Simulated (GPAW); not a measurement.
# Magnetic state of RbMnF3 from several starts, part 2 of 2

Aim: find out whether RbMnF3 carries moments, and which collinear order costs least.

GPAW 26.7.0; PBE with U = 4 eV on Mn d; plane waves with GPAW's PAW setups, scalar-relativistic.

So far, largest spin moment in the augmentation sphere (μB): step 2 (run 1 (ferro +)) 4.58; step 3 (start 2: antiferro q=(0,0,1/2) +-) 4.57.

## Step 4: Start 3: antiferro q=(0,1/2,1/2) +-

Reversing part of the moments tests the sign of the couplings between them.

The cell is doubled to 10 atoms to hold this order. Its mesh is chosen so that both cells sample the same points.

order3.py

```python
import json
import numpy as np
from ase import Atoms
from ase.parallel import paropen, parprint
from gpaw import GPAW

atoms = Atoms(['Rb', 'Rb', 'Mn', 'Mn', 'F', 'F', 'F', 'F', 'F', 'F'],
    cell=[[4.23247214, 0.0, 0.0],
         [0.0, 8.46494428, 0.0],
         [0.0, 4.23247214, 4.23247214]],
    scaled_positions=[[0.0, 0.0, 0.0],
         [0.0, 0.5, 0.0],
         [0.5, 0.0, 0.5],
         [0.5, 0.5, 0.5],
         [0.5, 0.75, 0.5],
         [0.5, 0.25, 0.5],
         [0.5, 0.25, 0.0],
         [0.5, 0.75, 0.0],
         [0.0, 0.0, 0.5],
         [0.0, 0.5, 0.5]],
    pbc=True,
    magmoms=[0.0, 0.0, 4.5, -4.5, 0.0, 0.0, 0.0, 0.0, 0.0, 0.0])
atoms.calc = GPAW(mode={'name': 'pw', 'ecut': 700},
    xc='PBE',
    kpts={'size': (6, 3, 6), 'gamma': True},
    occupations={'name': 'fermi-dirac', 'width': 0.05},
    convergence={'density': 1e-05, 'energy': 1e-05},
    maxiter=200,
    setups={'Mn': ':d,4.0'},
    symmetry={'tolerance': 1e-4},
    txt='order3.txt')
e = atoms.get_potential_energy(force_consistent=True)
res = {'free_energy': e, 'energy_sigma0': atoms.get_potential_energy(), 'fermi_energy': atoms.calc.get_fermi_level()}
res['moments'] = atoms.get_magnetic_moments().tolist()
res['total'] = atoms.get_magnetic_moment()
parprint('site moments (muB):', np.round(res['moments'], 3))
parprint(f"total moment: {res['total']:.3f} muB")
parprint(f'free energy: {e:.6f} eV')
atoms.calc.write('order3.gpw')
with paropen('results.json', 'w') as f:
    json.dump(res, f)
```

Command:

```console
OMP_NUM_THREADS=1 mpirun -n 4 gpaw python order3.py > order3.log
```

Numbers of over 12 decimals in the logs are rounded to 6 here.

Log:

```text
site moments (muB): [-0.     0.     4.561 -4.561  0.     0.    -0.     0.     0.04  -0.04 ]
total moment: 0.000 muB
free energy: -56.960953 eV

--- order3.txt ---
Input parameters:
  mode=PW(ecut=700),
  convergence={'density': 1e-05, 'energy': 1e-05},
  kpts=MonkhorstPack(size=(6, 3, 6), gamma=True),
  maxiter=200,
  occupations=Occupations(name='fermi-dirac', width=0.05),
  setups={'Mn': ':d,4.0'},
[...]
|         52 |        10.597 |     0.000 |        10.597 |     0.000 |
|        ... |               |           |               |           |
|         57 |        13.459 |     0.000 |        13.459 |     0.000 |

Gap: 3.686 eV
Transition (v -> c):
  (s=0, k=39, n=44, [0.50, 0.33, 0.50]) -> (s=1, k=0, n=45, [0.00, 0.00, 0.00])
Direct/indirect transitions are different
Direct gap: 4.424 eV
Transition at: (s=0->1, k=0, n=44, [0.00, 0.00, 0.00])

[key lines of the parts left out:]
Free energy:     -56.960953
Converged in 11 steps
dipole moment: (-57.665325, -133.596045, -57.666394)  # |e|*Ang
Fermi level: 4.312
```

Elapsed: 3.4 min, on 4 MPI ranks of Arm Neoverse V1, shared host; peak memory 1.9 GiB.

Spin moment in the augmentation sphere by atom:

| atom | spin moment in the augmentation sphere (μB) |
| --- | --- |
| Rb1 | 0.00 |
| Rb2 | 0.00 |
| Mn3 | 4.56 |
| Mn4 | -4.56 |
| F5 | 0.00 |
| F6 | 0.00 |
| F7 | 0.00 |
| F8 | 0.00 |
| F9 | 0.04 |
| F10 | -0.04 |

Read from the output:

```yaml
magnetization: 0 μB
final_state: antiferromagnetic
```

It lies 16.6 meV a seeded atom under the first start, and its largest moment is 4.56 μB against 4.58 μB.

## Step 5: Run 4 (antiferro q=(1/2,1/2,1/2) +-)

Reversing part of the moments tests the sign of the couplings between them.

The cell is doubled to 10 atoms to hold this order. Its mesh is chosen so that both cells sample the same points.

order4.py

```python
import json
import numpy as np
from ase import Atoms
from ase.parallel import paropen, parprint
from gpaw import GPAW

atoms = Atoms(['Rb', 'Rb', 'Mn', 'Mn', 'F', 'F', 'F', 'F', 'F', 'F'],
    cell=[[8.46494428, 0.0, 0.0],
         [4.23247214, 4.23247214, 0.0],
         [4.23247214, 0.0, 4.23247214]],
    scaled_positions=[[0.0, 0.0, 0.0],
         [0.5, 0.0, 0.0],
         [0.75, 0.5, 0.5],
         [0.25, 0.5, 0.5],
         [0.0, 0.0, 0.5],
         [0.5, 0.0, 0.5],
         [0.0, 0.5, 0.0],
         [0.5, 0.5, 0.0],
         [0.5, 0.5, 0.5],
         [0.0, 0.5, 0.5]],
    pbc=True,
    magmoms=[0.0, 0.0, 4.5, -4.5, 0.0, 0.0, 0.0, 0.0, 0.0, 0.0])
atoms.calc = GPAW(mode={'name': 'pw', 'ecut': 700},
    xc='PBE',
    kpts={'size': (3, 6, 6), 'gamma': True},
    occupations={'name': 'fermi-dirac', 'width': 0.05},
    convergence={'density': 1e-05, 'energy': 1e-05},
    maxiter=200,
    setups={'Mn': ':d,4.0'},
    symmetry={'tolerance': 1e-4},
    txt='order4.txt')
e = atoms.get_potential_energy(force_consistent=True)
res = {'free_energy': e, 'energy_sigma0': atoms.get_potential_energy(), 'fermi_energy': atoms.calc.get_fermi_level()}
res['moments'] = atoms.get_magnetic_moments().tolist()
res['total'] = atoms.get_magnetic_moment()
parprint('site moments (muB):', np.round(res['moments'], 3))
parprint(f"total moment: {res['total']:.3f} muB")
parprint(f'free energy: {e:.6f} eV')
atoms.calc.write('order4.gpw')
with paropen('results.json', 'w') as f:
    json.dump(res, f)
```

Command:

```console
OMP_NUM_THREADS=1 mpirun -n 4 gpaw python order4.py > order4.log
```

Log:

```text
UserWarning: Initial realspace grid (54,40,40) inconsistent with symmetries.
UserWarning: Initial realspace grid (54,40,40) inconsistent with symmetries.
UserWarning: Initial realspace grid (54,40,40) inconsistent with symmetries.
UserWarning: Initial realspace grid (54,40,40) inconsistent with symmetries.
UserWarning: Using symmetrized grid: (54,54,54).

UserWarning: Using symmetrized grid: (54,54,54).

[...]
|         52 |        10.164 |     0.000 |        10.164 |     0.000 |
|        ... |               |           |               |           |
|         57 |        14.324 |     0.000 |        14.324 |     0.000 |

Gap: 4.377 eV
Transition (v -> c):
  (s=0, k=18, n=44, [0.33, 0.50, 0.33]) -> (s=1, k=0, n=45, [0.00, 0.00, 0.00])
Direct/indirect transitions are different
Direct gap: 4.433 eV
Transition at: (s=0->1, k=0, n=44, [0.00, 0.00, 0.00])

[key lines of the parts left out:]
Free energy:     -56.973216
Converged in 11 steps
dipole moment: (-223.523096, -57.666333, -57.666333)  # |e|*Ang
Fermi level: 3.935
```

Elapsed: 4.4 min, on 4 MPI ranks; peak memory 2.7 GiB; 18 min of CPU time.

This step gave:

```
magnetization  : 0 μB
final state    : antiferromagnetic
largest moment : 4.551 μB
```

It lies 22.8 meV a seeded atom under the first start, and its largest moment is 4.55 μB against 4.58 μB.

## Step 6: Order 5, typed as no spin polarisation

A run without seeds gives the energy of the state without moments.

nospin.py

```python
import json
import numpy as np
from ase import Atoms
from ase.parallel import paropen, parprint
from gpaw import GPAW

atoms = Atoms(['Rb', 'Mn', 'F', 'F', 'F'],
    cell=[[4.23247214, 0.0, 0.0],
         [0.0, 4.23247214, 0.0],
         [0.0, 0.0, 4.23247214]],
    scaled_positions=[[0.0, 0.0, 0.0],
         [0.5, 0.5, 0.5],
         [0.5, 0.0, 0.5],
         [0.5, 0.5, 0.0],
         [0.0, 0.5, 0.5]],
    pbc=True)
atoms.calc = GPAW(mode={'name': 'pw', 'ecut': 700},
    xc='PBE',
    kpts={'size': (6, 6, 6), 'gamma': True},
    occupations={'name': 'fermi-dirac', 'width': 0.05},
    convergence={'density': 1e-05, 'energy': 1e-05},
    maxiter=200,
    setups={'Mn': ':d,4.0'},
    symmetry={'tolerance': 1e-4},
    txt='nospin.txt')
e = atoms.get_potential_energy(force_consistent=True)
res = {'free_energy': e, 'energy_sigma0': atoms.get_potential_energy(), 'fermi_energy': atoms.calc.get_fermi_level()}
parprint(f'free energy: {e:.6f} eV')
atoms.calc.write('nospin.gpw')
with paropen('results.json', 'w') as f:
    json.dump(res, f)
```

Command:

```console
OMP_NUM_THREADS=1 mpirun -n 4 gpaw python nospin.py > nospin.log
```

Log:

```text
free energy: -23.309898 eV

--- nospin.txt ---
Input parameters:
  mode=PW(ecut=700),
  convergence={'density': 1e-05, 'energy': 1e-05},
  kpts=MonkhorstPack(size=(6, 6, 6), gamma=True),
  maxiter=200,
  occupations=Occupations(name='fermi-dirac', width=0.05),
  setups={'Mn': ':d,4.0'},
  symmetry=Symmetry(tolerance=0.0001),
  xc=XC(name='PBE')

Diagonalizing LCAO Hamiltonian
Converting LCAO to pw mode
    .---------.
[...]
|          0 |       -74.251 |     2.000 |
|        ... |               |           |
|         15 |        -0.321 |     2.000 |
|         16 |        -0.321 |     2.000 |
|         17 |        -0.077 |     2.000 |
|         18 |        -0.077 |     2.000 |
[...]
|         26 |        10.107 |     0.000 |
|         27 |        10.107 |     0.000 |
|         28 |        13.438 |     0.000 |
|         29 |        15.874 |     0.000 |

No gap
No difference between direct/indirect transitions

[key lines of the parts left out:]
Free energy:     -23.309898
Converged in 10 steps
dipole moment: (-28.837994, -28.837994, -28.837994)  # |e|*Ang
Fermi level: 3.546
```

The job ended after 13 s (4 MPI ranks; peak memory 0.81 GiB).

This step gave:

| Item | Value |
| --- | --- |
| final state | non-magnetic (no spin polarisation) |

It lies 5154 meV a seeded atom over the first start.

## Step 7: Energies of the orders

These are free energies at a smearing of 0.05 eV, so its entropy term is in the differences. They are divided by the number of seeded atoms, so that cells of unlike size compare. Wavevectors q in the names are fractions of the reciprocal vectors of the first run's cell.

Orders:

| start | final state | typed order kept | energy over the lowest (meV a seeded atom) | largest site moment (μB) | net moment (μB a primitive cell) | mesh matched | CPU time (s) |
| --- | --- | --- | --- | --- | --- | --- | --- |
| ferro + | ferromagnetic | yes | 22.75 | 4.582 | 5 | yes | 93.44 |
| antiferro q=(0,0,1/2) +- | antiferromagnetic | yes | 13.8 | 4.571 | 0 | yes | 347.3 |
| antiferro q=(0,1/2,1/2) +- | antiferromagnetic | yes | 6.131 | 4.561 | 0 | yes | 824.9 |
| antiferro q=(1/2,1/2,1/2) +- | antiferromagnetic | yes | 0 | 4.551 | 0 | yes | 1056 |
| no spin polarisation | non-magnetic | - | 5177 | 0 | 0 | yes | 52.66 |

## Step 8: What came out

```json
{
 "lowest state found": "antiferromagnetic (typed antiferro q=(1/2,1/2,1/2) +-)",
 "largest site moment": "4.55 μB",
 "next state": "antiferromagnetic, 6.13 meV a seeded atom higher",
 "run without spin seeds, over the lowest": "5177 meV a seeded atom"
}
```

**Reading.** The lowest state found is antiferromagnetic, reached from the start antiferro q=(1/2,1/2,1/2) +-, with moments up to 4.55 μB. The next state costs 6.1 meV a seeded atom. Under a U a spinless open shell is left with part-filled orbitals, which the U penalises, so its energy is no clean measure of what the moments gain. This is the lowest of 5 finished starts, no proof of the ground state.

[Logs and program files are shortened in this print: banners, set-up blocks, solver, clock and traceback lines can be left out without a mark of their own.]

[Logs are printed without paths, hosts, clocks, repeated set-up lines and the standing remarks that a program may print on its own settings, such as how far it seeks lower states.]

[Hosts, paths, dates, database ids (printed as entryN), source tags and the programs' standing remarks are cut or masked in the printed files.]

[Where a cell is said to come from a database of computed structures, the database is the Materials Project.]
